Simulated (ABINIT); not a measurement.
An input for ABINIT 10.8.3 (P2Ru (Pnnm)):

```
acell 3*1.0 Angstrom
rprim 
  5.116900000000 0.000000000000 0.000000000000
  0.000000000000 5.891500000000 0.000000000000
  0.000000000000 0.000000000000 2.870900000000
ntypat 2
znucl 15 44
natom 6
typat 1 1 1 1 2 2
xred 
  0.161700000000 0.372700000000 0.000000000000
  0.838300000000 0.627300000000 0.000000000000
  0.661700000000 0.127300000000 0.500000000000
  0.338300000000 0.872700000000 0.500000000000
  0.000000000000 -0.000000000000 0.000000000000
  0.500000000000 0.500000000000 0.500000000000
pp_dirpath "pseudos"
pseudos "P.upf, Ru.upf"
ecut 40
ngkpt 2 2 4
nshiftk 1
shiftk 0 0 0
kptopt 1
chksymbreak 0
istwfk *1
occopt 1
irdwfk 1
optdriver 4
nband 131
gwcalctyp 0
ecutsigx 40
symsigma 1
nkptgw 3
kptgw 
  0.0000000000 0.5000000000 0.5000000000
  0.0000000000 0.0000000000 0.2500000000
  0.0000000000 0.0000000000 0.0000000000
bdgw 
  25 28
  25 28
  25 28
ecuteps 4.8
irdscr 1
ppmodel 1
indata_prefix "in"
outdata_prefix "out"
tmpdata_prefix "tmp"
```

```sh
OMP_NUM_THREADS=1 mpirun -n 4 abinit run.abi > log
```

**Question.** Estimate wall time and host memory on 4 MPI ranks of Arm Neoverse V1, shared host.

It took 30 s; on shared hardware allow 15 s to 61 s. Peak host memory was 2.6 GiB.

[Paths, hosts, dates, memory and timing lines, banners, echoed tables and standing remarks are left out of the program output.]

[Logs are printed without paths, hosts, clocks, repeated set-up lines and the standing remarks that a program may print on its own settings, such as how far it seeks lower states.]

[Runs of the session that timed out or met a known fault of the program may be left out.]

[Hosts, paths, dates, database ids (printed as entryN), source tags and the programs' standing remarks are cut or masked in the printed files.]

[G0W0 gaps are taken among the corrected bands and points alone; a level outside them can change the order at an edge.]

[Where the unnamed code stands beside ABINIT at settings called matched, ABINIT's density can come from a denser mesh and the files from another edition; pairs whose starting gaps differed by over 0.03 eV were left out, so agreement reads better than it is.]
